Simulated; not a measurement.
**Polarisability and absorbance of two-dimensional Te2W (model structure)**

Wanted: the polarisability per area and the absorbance of a Te2W (model structure) sheet. The cell was made here by substitution or stacking, whether or not such a phase is known.

Program: an electronic-structure code. Level of theory: DFT, PBE, plane-wave PAW, default files, scalar-relativistic, independent-particle optical response without local fields. Results are calculated unless marked as measured.

## 1. Starting point

The cell holds 3 atoms: 1 W and 2 Te. Cell: a = 3.577 Å, b = 6.196 Å, c = 31.131 Å, α = 90.0°, β = 90.0°, γ = 30.0°. All Mo replaced by W in a single layer of Te2Mo. Vacuum lies along c. The height across the vacuum is the one that the program set for its solve, not the one typed.

## 2. Relaxation

The structure was built or cut out here, so it is relaxed before any spectrum is computed.

This step: DFT, PBE, plane-wave PAW, default files, scalar-relativistic, relaxation.

File input.yaml:

```yaml
crystal:
  lattice:
    - [3.5771094, 0.0, 0.0]
    - [5.36566409, 3.09786761, 0.0]
    - [0.0, 0.0, 19.6051888]
  atoms:
    - { symbol: W, position: [0.0, 0.66666667, 0.5] }
    - { symbol: Te, position: [0.0, 0.0, 0.5934843] }
    - { symbol: Te, position: [0.0, 0.0, 0.4065157] }
  periodic: [true, true, false]
kpoints:
  mp_grid: { grid: [15, 15, 1] }
scf:
  occupations: { method: fermi_dirac, width: 0.05 }
hamiltonian:
  xc: pbe
  pseudopotentials: { kind: paw }
output:
  forces: true
  stress: true
relax:
  f_tol: 0.02
  max_steps: 50
  cell: {}
```

Started as:

```bash
> dft run input.yaml --threads 4 --pin off --max-ram 8192MiB --backend cpu --events-out ev --progress --plain --runs-dir out
```

Numbers of over 12 decimals in the logs are rounded to 6 here.

What it wrote:

```text
Warning: crystal.periodic: the lattice vector that does not repeat stood 0.000° off the slab's normal, 19.605 Å along it as the deck builds it. The run solves the slab on a vector along the normal, 31.131 Å long, with every atom where it was (on the deck's vector they left 15.94 Å outside them, and the widest stretch free of ions among them is 1.83 Å). A fractional position that the run reports is one of the run's ce [...]
crystal.periodic: the lattice vector that does not repeat stood 0.000° off the slab's normal, 19.605 Å along it as the deck builds it. The run solves the slab on a vector along the normal, 31.131 Å long, with every atom where it was (on the deck's vector they left 15.94 Å outside them, and the widest stretch free of ions among them is 1.83 Å). A fractional position that the run reports is one of the run's cell, which [...]
Engine: dft, aarch64-unknown-linux-gnu
Pseudopotentials: kind: paw
Pseudopotential: W, paw, valence charge 14, recommended cutoff 420 eV (normal), W.paw
Pseudopotential: Te, paw, valence charge 16, recommended cutoff 420 eV (normal), Te.paw
Functional definition: PBE
  parameter kappa = 0.804
  parameter beta = 0.066725
  exchange = pbe_x(kappa = kappa, mu = beta*pi^2/3)
  correlation = pbe_c(beta = beta)
Crystal: 3 atoms, lattice volume = 344.977 Å³
Basis set: ecut = 420 eV, 6663 PW (Γ), exchange–correlation on 48×90×432 points (8 copies of the dense FFT grid, shifted against one another)
Bands: 28, of which v1, the nominal top of the filled ones, is band 23 counted from 1 (22 counted from 0)
Symmetry: 12 space group operations
Space group: P-6m2 (ITA 187), of the structure as read, at distance tolerance 7.0e-5 Å
k-points: 27 of 225 (time reversal used)
Non-local potential: W, projectors of the file, l = 0: 3, l = 1: 2, l = 2: 2, l = 3: 1
Non-local potential: Te, projectors of the file, l = 0: 2, l = 1: 2, l = 2: 2, l = 3: 2
PAW form: soft (Blöchl's): semilocal exchange-correlation on the pseudo side does not see the compensation charge
PAW one-centre angular grid: W, 590 points (default); XC on 64 Gauss nodes
PAW one-centre angular grid: Te, 590 points (default); XC on 64 Gauss nodes
Initial density: superposition of atomic densities (neutral atoms: chi_scale 0, normalization atom), corrected by the library's trained network
Initial wavefunctions: pseudopotential atomic-orbital guess
Functional: x = pbe(κ = 0.804, μ = 0.219515), c = pbe(β = 0.066725)
SCF iter   1: F=—  HF=-24344.913818 eV  |F-HF|=—  |Δ(HF+E_count)|=         —  Δρ=2.04e-3  dr2=6.78e-3  ethr=1.77e-3  ⟨swp⟩=15.3  Hψ=5583  notcnv=0
preconditioner: auto → Resta (q_TF=auto, 1.950 Å⁻¹)  ε∞=2.3  [insulator: Δε(μ)=1.065 eV  Ē_g=7.356 eV  σ=0.050 eV  W_gap=1.00  n_scr=18 (ndim 8)  ℏωp=8.5 eV  f_vac=0.750  D(μ)=0.00/eV (n_scr^D=0)  ε∞_Penn≈2.3  vacuum switching on, ρ_ref=3.9e-3 e/Å³]
SCF iter   2: F=—  HF=-24344.919423 eV  |F-HF|=—  |Δ(HF+E_count)|=   5.61e-3  Δρ=1.11e-3  dr2=1.99e-3  ethr=1.47e-5  ⟨swp⟩=3.5  Hψ=2123  notcnv=0  defer=4
SCF iter   3: F=—  HF=-24344.922080 eV  |F-HF|=—  |Δ(HF+E_count)|=   2.66e-3  Δρ=1.68e-4  dr2=4.22e-4  ethr=4.34e-6  ⟨swp⟩=3.1  Hψ=1332  notcnv=0  defer=4
SCF iter   4: F=—  HF=-24344.922037 eV  |F-HF|=—  |Δ(HF+E_count)|=   4.30e-5  Δρ=1.33e-4  dr2=1.73e-4  ethr=9.18e-7  ⟨swp⟩=3.6  Hψ=1459  notcnv=0  defer=4
SCF iter   5: F=—  HF=-24344.922018 eV  |F-HF|=—  |Δ(HF+E_count)|=   1.89e-5  Δρ=3.76e-5  dr2=6.93e-6  ethr=3.75e-7  ⟨swp⟩=2.7  Hψ=982  notcnv=0  defer=4
SCF iter   6: F=—  HF=-24344.922101 eV  |F-HF|=—  |Δ(HF+E_count)|=   8.29e-5  Δρ=1.18e-5  dr2=8.70e-7  ethr=1.51e-8  ⟨swp⟩=3.5  Hψ=1621  notcnv=0  defer=4
SCF iter   7: F=-24344.922102 eV  HF=-24344.922102 eV  |F-HF|=1.26e-7  |Δ(HF+E_count)|=   8.66e-7  Δρ=3.47e-6  dr2=6.92e-8  ethr=2.17e-10  ⟨swp⟩=5.8  Hψ=4221  notcnv=0
SCF 1 converged in 7 iterations: F = -24344.922102 eV  dr2 = 6.92e-8
  greatest PAW one-centre occupation: 0.999 electrons in one spin orbital (limit 2), on the W atom at site 0 (counted from 0), in its partial waves of l = 0
relax step   1: F+E_penalty+E_count = -24344.92210187 eV  Δ(F+E_penalty+E_count) = +0.000e0 eV  max|allowed force component| = 3.613e-1 eV/Å  Δτ_max = 0.0000 Å  P = -1.267 N/m  Ω = 344.977 Å³  fix = [c, alpha, beta]  reactions: c -0.000 N/m  (7 SCF iters, dr2 threshold 1.00e-7 eV, accepted)
Crystal: 3 atoms, lattice volume = 342.270 Å³
Basis set: ecut = 420 eV, 6579 PW (Γ), exchange–correlation on 48×90×432 points (8 copies of the dense FFT grid, shifted against one another)
Initial density: handed on by an earlier stage of this run
Initial wavefunctions: those handed on with the density
iter 1 solved again at ethr=1.43e-4 eV; its pass at ethr=3.10e-3 eV (dr2=6.57e-2 eV) is discarded
SCF iter   1: F=—  HF=-24344.870800 eV  |F-HF|=—  |Δ(HF+E_count)|=         —  Δρ=3.49e-3  dr2=7.51e-2  ethr=1.43e-4  ⟨swp⟩=2.6  Hψ=5723  notcnv=0
preconditioner: auto → Resta (q_TF=auto, 1.953 Å⁻¹)  ε∞=2.2  [insulator: Δε(μ)=0.886 eV  Ē_g=7.631 eV  σ=0.050 eV  W_gap=1.00  n_scr=18 (ndim 8)  ℏωp=8.5 eV  f_vac=0.755  D(μ)=0.00/eV (n_scr^D=0)  ε∞_Penn≈2.2  vacuum switching on, ρ_ref=4.2e-3 e/Å³]
SCF iter   2: F=—  HF=-24344.868588 eV  |F-HF|=—  |Δ(HF+E_count)|=   2.21e-3  Δρ=2.46e-3  dr2=7.64e-2  ethr=1.43e-4  ⟨swp⟩=4.0  Hψ=1461  notcnv=0
SCF iter   3: F=—  HF=-24344.858939 eV  |F-HF|=—  |Δ(HF+E_count)|=   9.65e-3  Δρ=1.13e-3  dr2=3.89e-3  ethr=1.43e-4  ⟨swp⟩=3.1  Hψ=1332  notcnv=0  defer=1
SCF iter   4: F=—  HF=-24344.858226 eV  |F-HF|=—  |Δ(HF+E_count)|=   7.13e-4  Δρ=2.65e-4  dr2=2.04e-4  ethr=8.46e-6  ⟨swp⟩=3.2  Hψ=1302  notcnv=0  defer=3
SCF iter   5: F=—  HF=-24344.858262 eV  |F-HF|=—  |Δ(HF+E_count)|=   3.54e-5  Δρ=5.59e-5  dr2=1.63e-5  ethr=4.44e-7  ⟨swp⟩=3.6  Hψ=1658  notcnv=0  defer=3
SCF iter   6: F=—  HF=-24344.858262 eV  |F-HF|=—  |Δ(HF+E_count)|=   3.08e-7  Δρ=9.93e-6  dr2=4.72e-7  ethr=3.54e-8  ⟨swp⟩=2.9  Hψ=1090  notcnv=0  defer=3
SCF iter   7: F=-24344.858262 eV  HF=-24344.858262 eV  |F-HF|=1.18e-8  |Δ(HF+E_count)|=   2.20e-7  Δρ=2.27e-6  dr2=2.96e-8  ethr=6.52e-10  ⟨swp⟩=7.4  Hψ=3497  notcnv=0
SCF 2 converged in 7 iterations: F = -24344.858262 eV  dr2 = 2.96e-8
relax step   2: F+E_penalty+E_count = -24344.85826225 eV  Δ(F+E_penalty+E_count) = +6.384e-2 eV  max|allowed force component| = 1.102e0 eV/Å  Δτ_max = 0.0915 Å  P = +2.121 N/m  Ω = 342.270 Å³  energy of the carried Pulay correction = +1.247e-4 eV  fix = [c, alpha, beta]  (7 SCF iters, dr2 threshold 3.00e-7 eV, rejected (line search))
Crystal: 3 atoms, lattice volume = 341.385 Å³
iter 1 solved again at ethr=9.12e-5 eV; its pass at ethr=3.10e-3 eV (dr2=4.19e-2 eV) is discarded
SCF iter   1: F=—  HF=-24344.940291 eV  |F-HF|=—  |Δ(HF+E_count)|=         —  Δρ=2.65e-3  dr2=3.71e-2  ethr=9.12e-5  ⟨swp⟩=2.3  Hψ=5156  notcnv=0
preconditioner: auto → Resta (q_TF=auto, 1.953 Å⁻¹)  ε∞=2.3  [insulator: Δε(μ)=1.095 eV  Ē_g=7.487 eV  σ=0.050 eV  W_gap=1.00  n_scr=18 (ndim 8)  ℏωp=8.5 eV  f_vac=0.749  D(μ)=0.00/eV (n_scr^D=0)  ε∞_Penn≈2.3  vacuum switching on, ρ_ref=4.1e-3 e/Å³]
SCF iter   2: F=—  HF=-24344.938743 eV  |F-HF|=—  |Δ(HF+E_count)|=   1.55e-3  Δρ=1.77e-3  dr2=3.98e-2  ethr=8.07e-5  ⟨swp⟩=3.2  Hψ=1374  notcnv=0
SCF iter   3: F=—  HF=-24344.934272 eV  |F-HF|=—  |Δ(HF+E_count)|=   4.47e-3  Δρ=9.54e-4  dr2=3.44e-3  ethr=8.07e-5  ⟨swp⟩=3.0  Hψ=1259  notcnv=0
SCF iter   4: F=—  HF=-24344.933748 eV  |F-HF|=—  |Δ(HF+E_count)|=   5.24e-4  Δρ=2.73e-4  dr2=1.74e-4  ethr=7.47e-6  ⟨swp⟩=3.1  Hψ=1205  notcnv=0  defer=1
SCF iter   5: F=—  HF=-24344.933733 eV  |F-HF|=—  |Δ(HF+E_count)|=   1.45e-5  Δρ=7.05e-5  dr2=3.07e-5  ethr=3.78e-7  ⟨swp⟩=3.7  Hψ=1463  notcnv=0  defer=1
SCF iter   6: F=—  HF=-24344.933744 eV  |F-HF|=—  |Δ(HF+E_count)|=   1.06e-5  Δρ=9.81e-6  dr2=5.20e-7  ethr=6.67e-8  ⟨swp⟩=2.9  Hψ=1208  notcnv=0  defer=1
SCF iter   7: F=—  HF=-24344.933824 eV  |F-HF|=—  |Δ(HF+E_count)|=   8.02e-5  Δρ=2.66e-6  dr2=6.05e-8  ethr=1.13e-9  ⟨swp⟩=3.6  Hψ=1538  notcnv=0  defer=1
SCF iter   8: F=—  HF=-24344.933824 eV  |F-HF|=—  |Δ(HF+E_count)|=   2.43e-8  Δρ=2.91e-7  dr2=3.76e-10  ethr=1.32e-10  ⟨swp⟩=3.1  Hψ=1296  notcnv=0  defer=1
SCF iter   9: F=—  HF=-24344.933824 eV  |F-HF|=—  |Δ(HF+E_count)|=   2.53e-9  Δρ=7.10e-8  dr2=1.82e-11  ethr=1.00e-12  ⟨swp⟩=3.5  Hψ=1617  notcnv=0  defer=1
SCF iter  10: F=-24344.933824 eV  HF=-24344.933824 eV  |F-HF|=7.28e-12  |Δ(HF+E_count)|=  1.31e-10  Δρ=1.98e-8  dr2=1.02e-12  ethr=1.00e-12  ⟨swp⟩=10.0  Hψ=4783  notcnv=0
SCF 3 converged in 10 iterations: F = -24344.933824 eV  dr2 = 1.02e-12
relax step   3: F+E_penalty+E_count = -24344.93382419 eV  Δ(F+E_penalty+E_count) = -1.172e-2 eV  max|allowed force component| = 3.482e-2 eV/Å  Δτ_max = 0.0166 Å  P = -0.080 N/m  Ω = 341.385 Å³  energy of the carried Pulay correction = +1.657e-4 eV  fix = [c, alpha, beta]  reactions: c -0.000 N/m  (10 SCF iters, accepted)
[...]
relax step   4: F+E_penalty+E_count = -24344.93391260 eV  Δ(F+E_penalty+E_count) = -8.841e-5 eV  max|allowed force component| = 1.497e-3 eV/Å  Δτ_max = 0.0025 Å  P = +0.002 N/m  Ω = 341.335 Å³  energy of the carried Pulay correction = +1.681e-4 eV  fix = [c, alpha, beta]  reactions: c +0.000 N/m  (5 SCF iters, dr2 threshold 7.58e-8 eV, accepted)
Initial wavefunctions: pseudopotential atomic-orbital guess (no wavefunctions were taken with the density)
iter 1 solved again at ethr=2.50e-8 eV; its pass at ethr=3.10e-3 eV (dr2=1.15e-5 eV) is discarded
SCF iter   1: F=—  HF=-24344.933646 eV  |F-HF|=—  |Δ(HF+E_count)|=         —  Δρ=7.64e-6  dr2=3.99e-8  ethr=2.50e-8  ⟨swp⟩=7.7  Hψ=9737  notcnv=0
preconditioner: auto → Resta (q_TF=auto, 1.954 Å⁻¹)  ε∞=2.3  [insulator: Δε(μ)=1.062 eV  Ē_g=7.464 eV  σ=0.050 eV  W_gap=1.00  n_scr=18 (ndim 8)  ℏωp=8.5 eV  f_vac=0.750  D(μ)=0.00/eV (n_scr^D=0)  ε∞_Penn≈2.3  vacuum switching on, ρ_ref=4.0e-3 e/Å³]
SCF iter   2: F=—  HF=-24344.933741 eV  |F-HF|=—  |Δ(HF+E_count)|=   9.50e-5  Δρ=3.96e-6  dr2=1.41e-8  ethr=8.67e-11  ⟨swp⟩=4.1  Hψ=2063  notcnv=0
SCF iter   3: F=—  HF=-24344.933741 eV  |F-HF|=—  |Δ(HF+E_count)|=   1.24e-8  Δρ=1.92e-6  dr2=3.66e-8  ethr=3.06e-11  ⟨swp⟩=4.0  Hψ=1626  notcnv=0
SCF iter   4: F=—  HF=-24344.933741 eV  |F-HF|=—  |Δ(HF+E_count)|=   2.64e-9  Δρ=5.69e-7  dr2=6.58e-10  ethr=3.06e-11  ⟨swp⟩=2.8  Hψ=1115  notcnv=0
SCF iter   5: F=—  HF=-24344.933741 eV  |F-HF|=—  |Δ(HF+E_count)|=   1.03e-9  Δρ=9.20e-8  dr2=4.52e-11  ethr=1.43e-12  ⟨swp⟩=3.8  Hψ=1436  notcnv=0
SCF iter   6: F=-24344.933741 eV  HF=-24344.933741 eV  |F-HF|=1.86e-10  |Δ(HF+E_count)|=  2.29e-10  Δρ=2.97e-8  dr2=7.82e-12  ethr=1.00e-12  ⟨swp⟩=10.4  Hψ=4773  notcnv=0
SCF 5 converged in 6 iterations: F = -24344.933741 eV  dr2 = 7.82e-12
relax step   5: F+E_penalty+E_count = -24344.93374136 eV  Δ(F+E_penalty+E_count) = +1.712e-4 eV  max|allowed force component| = 1.552e-3 eV/Å  Δτ_max = 0.0000 Å  P = +0.003 N/m  Ω = 341.335 Å³  fix = [c, alpha, beta]  reactions: c +0.000 N/m  stress off target by 2.94e-3 N/m on what of the cell is left free  SCF on the basis re-selected at this cell (its energy is not comparable with the rows above)  (6 SCF iters)
basis re-selected at this cell: Δ(F+E_penalty+E_count) = +1.712e-4 eV, ΔP = +0.001 N/m vs the last step (what re-selecting the basis moved, of the pressure what is left beyond the Pulay correction that the steps carried, after the strain that the cell walked since its last selection, with what the two solves' SCF thresholds leave and, on support functions, any second-order correction that the steps lacked; it is no m [...]
SCF converged after 6 iterations
Free energy (F): -24344.933741 eV
Harris-Foulkes:  -24344.933741 eV  (|F-HF|=1.86e-10)
Internal energy: -24344.933741 eV  (E = F + TS)
E sigma→0 (E₀):  -24344.933741 eV
Entropy (-TS):   -0.000001 eV (-0.000 meV/atom)
Fermi energy:    -4.144393 eV
--- Per-component energies (eV) ---
  E_band       = -1405.591878
  E_kinetic    = 811.688439
  E_local      = -106844.521433  (includes V_loc(G=0)·N_el)
  E_nonlocal   = -618.346105
  E_hartree    = 53289.552402
  E_xc         = -515.122933
  E_vxc        = -446.631435  (∫ρ·V_xc dr)
  E_paw        = -17888.441978  (= ΣΔE_a)
  E_vpaw       = -886.886241  (= ΣTr[D̂ρ^β])
  E_aug_tail   = -0.000425  (compensation charges beyond the density's cutoff)
  E_ewald      = 47420.258293
  E_smearing   = -0.000001  (= −TS)
  E_closure    = 0.000000  (closes the sum)
  Σ components = -24344.933741   (vs F -24344.933741, Δ=0.00e0)
--- Forces (eV/Å), atoms counted from 1 ---
  atom   1  W     -0.00000000     0.00000000     0.00000000
  atom   2  Te     0.00000000     0.00000000     0.00155208
  atom   3  Te     0.00000000     0.00000000    -0.00155208
  max |Σ_I F_I| component: 4.16e-17 eV/Å
--- 2D stress c σ (N/m, compression-positive) ---
        0.002943       0.000000       0.000000
       -0.000000       0.002943       0.000000
        0.000000       0.000000       0.000000
  P = ½ c Tr σ = 0.0029 N/m
--- Relaxed structure (4 steps of the walk, 3 accepted, 1 SCFs on fresh bases) ---
  F+E_penalty+E_count = -24344.93374136 eV   max|allowed force component| = 1.552e-3 eV/Å   (the final SCF, on the basis selected at the relaxed cell)
  cell:  # Å, volume = 341.3346 Å³
    - [3.558177, 5.74294562483111e-9, 0.0]
    - [5.337266, 3.081472, 0.0]
    - [0.0, 0.0, 31.131109]
  atoms:
    - { symbol: W, position: [0.0, 0.666667, 0.314881] }
    - { symbol: Te, position: [0.0, -1.8503717214949378e-17, 0.373141] }
    - { symbol: Te, position: [0.0, -1.8503717214949378e-17, 0.256621] }
```

It took 25 s on 4 threads of Arm Neoverse V2, shared host; peak memory 0.76 GiB; 96 s of CPU time.

With the open boundary the program solves in a cell lengthened to 31.1 Å along the normal; volumes below are of that cell.

Relaxation path:

```tsv
step	energy less that of the first step (eV)	largest force component (eV/Å)	volume (Å³)
1	0.0000	0.3613	344.98
2	0.0638	1.1024	342.27
3	-0.0117	0.0348	341.39
4	-0.0118	0.0015	341.33
5*	-0.0116	0.0016	341.33
```

Relaxation steps marked * repeat the geometry before them on a plane-wave basis chosen anew for their cell, so energy and pressure can jump there. Relaxation step 2 was tried and not accepted.

The run keeps the 12 symmetry operations that it works with, so distortions that break them were not tested.

```tsv
cell as run	before	after	change
a (Å)	3.577	3.558	-0.5 %
b (Å)	6.196	6.163	-0.5 %
```

The atoms that moved most (Å, along periodic axes as changes of fractional coordinates times the final cell, across vacuum about the mean position):

```tsv
atom	dx	dy	dz	length
Te2	0.000	0.000	-0.019	0.019
Te3	0.000	0.000	0.019	0.019
```

Final coordinates:

```cif
data_structure
_symmetry_space_group_name_H-M 'P 1'
_symmetry_Int_Tables_number 1
_cell_length_a 3.5582
_cell_length_b 6.1629
_cell_length_c 31.1311
_cell_angle_alpha 90.000
_cell_angle_beta 90.000
_cell_angle_gamma 30.000
_cell_volume 341.33
loop_
_atom_site_label
_atom_site_type_symbol
_atom_site_fract_x
_atom_site_fract_y
_atom_site_fract_z
_atom_site_occupancy
W1 W 0.00000 0.66667 0.31488 1
Te2 Te 0.00000 0.00000 0.37314 1
Te3 Te 0.00000 0.00000 0.25662 1
```

The relaxation ends with a largest force component of 0.0016 eV/Å.

## 3. Ground state and bands

The self-consistent density comes first; it also tells whether there is a gap, which decides the occupations and the need for a Drude term.

This step: DFT, PBE, plane-wave PAW, default files, scalar-relativistic, ground state.

The cell differs from the one that the last finished run ended in (c 31.131 → 18.630 Å).

File input.yaml:

```yaml
crystal:
  lattice:
    - [3.5581771728, 5.7e-09, 0.0]
    - [5.3372657542, 3.0814718314, 0.0]
    - [0.0, 0.0, 18.63]
  atoms:
    - { symbol: W, position: [0.0, 0.6666666667, 0.5] }
    - { symbol: Te, position: [0.0, 0.0, 0.5973538059] }
    - { symbol: Te, position: [0.0, 0.0, 0.4026461941] }
kpoints:
  mp_grid: { grid: [15, 15, 1] }
  band_path:
    path:
      - [0.0, 0.0, 0.0]
      - [0.0, -0.5, 0.0]
      - [0.33333333, 0.0, 0.0]
      - [0.0, 0.0, 0.0]
    npoints: 20
scf:
  occupations: { method: fermi_dirac, width: 0.05 }
  n_extra_bands: 7
hamiltonian:
  xc: pbe
  pseudopotentials: { kind: paw }
output:
  forces: true
  stress: true
  populations: true
  write_bands: true
```

What it wrote:

```text
[...]
Crystal: 3 atoms, lattice volume = 204.267 Å³
Basis set: ecut = 420 eV, 3957 PW (Γ), exchange–correlation on 48×90×250 points (8 copies of the dense FFT grid, shifted against one another)
Bands: 30, of which v1, the nominal top of the filled ones, is band 23 counted from 1 (22 counted from 0)
Symmetry: 12 space group operations
[...]
k-points: 27 of 225 (time reversal used)
[...]
SCF iter   1: F=—  HF=-24344.925989 eV  |F-HF|=—  |Δ(HF+E_count)|=         —  Δρ=2.72e-3  dr2=6.94e-3  ethr=1.77e-3  ⟨swp⟩=10.0  Hψ=4323  notcnv=0
[...]
SCF iter   7: F=-24344.933745 eV  HF=-24344.933745 eV  |F-HF|=1.39e-8  |Δ(HF+E_count)|=   6.94e-7  Δρ=4.15e-6  dr2=7.74e-8  ethr=2.17e-10  ⟨swp⟩=11.4  Hψ=4260  notcnv=0
SCF 1 converged in 7 iterations: F = -24344.933745 eV  dr2 = 7.74e-8
[...]
NSCF: frozen V_eff on 61 k-points
SCF converged after 7 iterations
Free energy (F): -24344.933745 eV
[...]
Internal energy: -24344.933745 eV  (E = F + TS)
E sigma→0 (E₀):  -24344.933745 eV
Entropy (-TS):   -0.000001 eV (-0.000 meV/atom)
Fermi energy:    2.292114 eV
[...]
--- Forces (eV/Å), atoms counted from 1 ---
  atom   1  W     -0.00000000     0.00000000    -0.00000000
  atom   2  Te     0.00000000     0.00000000     0.00153971
  atom   3  Te     0.00000000     0.00000000    -0.00153971
  max |Σ_I F_I| component: 2.31e-17 eV/Å
--- Stress (GPa, compression-positive) ---
        0.001455      -0.000000      -0.000000
       -0.000000       0.001455       0.000000
       -0.000000       0.000000       0.004192
  P = ⅓ Tr σ = 0.0024 GPa (0.024 kbar)
--- Band table (eV; the first three rows and the last of 27) ---
  k-point 0: bands = [... 19 lower, -0.0603, 0.8442, 0.8442, 1.2455, 4.7879, 4.7879, 5.0530, 5.0530, ... 3 higher]
  k-point 1: bands = [... 19 lower, -0.0080, 0.7497, 0.8570, 1.2400, 4.5474, 4.6454, 4.8654, 4.9236, ... 3 higher]
  k-point 2: bands = [... 19 lower, 0.1425, 0.5056, 0.7961, 1.1953, 3.9953, 4.1547, 4.6033, 5.0549, ... 3 higher]
  k-point 26: bands = [... 19 lower, -1.4387, -1.4218, -0.1329, 1.7565, 2.8182, 3.8322, 4.5707, 5.9779, ... 3 higher]
--- Löwdin populations: 3 sites ---
  site symbol       q [e]
     0      W     13.8715
     1     Te     15.9445
     2     Te     15.9445
  spilling = 0.005207 (of n_electrons = 46.000000)
```

Run time: 6.9 s. Hardware: 4 threads; peak memory 0.63 GiB.

In the SCF lines HF is the Harris–Foulkes energy and dr2 the Hartree energy of the density residual, in eV; the loop may stop once dr2 is under the threshold and the program's other checks hold. Hψ counts applications of the Hamiltonian.

Read-outs, printed or worked out from the files:

- free energy: -24344.9337 eV
- Fermi energy: 2.292 eV
- gap by band count: 1.062 eV
- electrons: 46
- symmetry operations: 12
- gap on the path: 1.062 eV
- least direct gap on the path: 1.062 eV

There is a gap, 1.06 eV on the path, so no carriers' term is needed.

Electronic bands along the path, in eV, zero at the Fermi level; v1 is the highest filled band, c1 the lowest empty one:

```tsv
point	v4	v3	v2	v1	c1	c2	c3	c4
Γ	-2.35	-1.45	-1.45	-1.05	2.50	2.50	2.76	2.76
halfway	-2.34	-1.94	-1.72	-1.43	1.05	1.66	1.85	3.12
M	-2.98	-2.34	-1.50	-1.08	1.18	1.50	2.37	2.87
halfway	-3.41	-2.99	-2.33	-0.85	1.03	1.73	2.09	3.03
K	-3.73	-3.71	-2.42	-0.54	0.53	1.54	2.28	3.69
halfway	-3.18	-2.25	-1.61	-1.17	0.81	1.41	1.61	3.14
Γ	-2.35	-1.45	-1.45	-1.05	2.50	2.50	2.76	2.76
```

(Part 1 of 2 ends here.)

[Logs are printed without paths, hosts, clocks, repeated set-up lines and the standing remarks that a program may print on its own settings, such as how far it seeks lower states.]

[Hosts, paths, dates, database ids (printed as entryN), source tags and the programs' standing remarks are cut or masked in the printed files.]
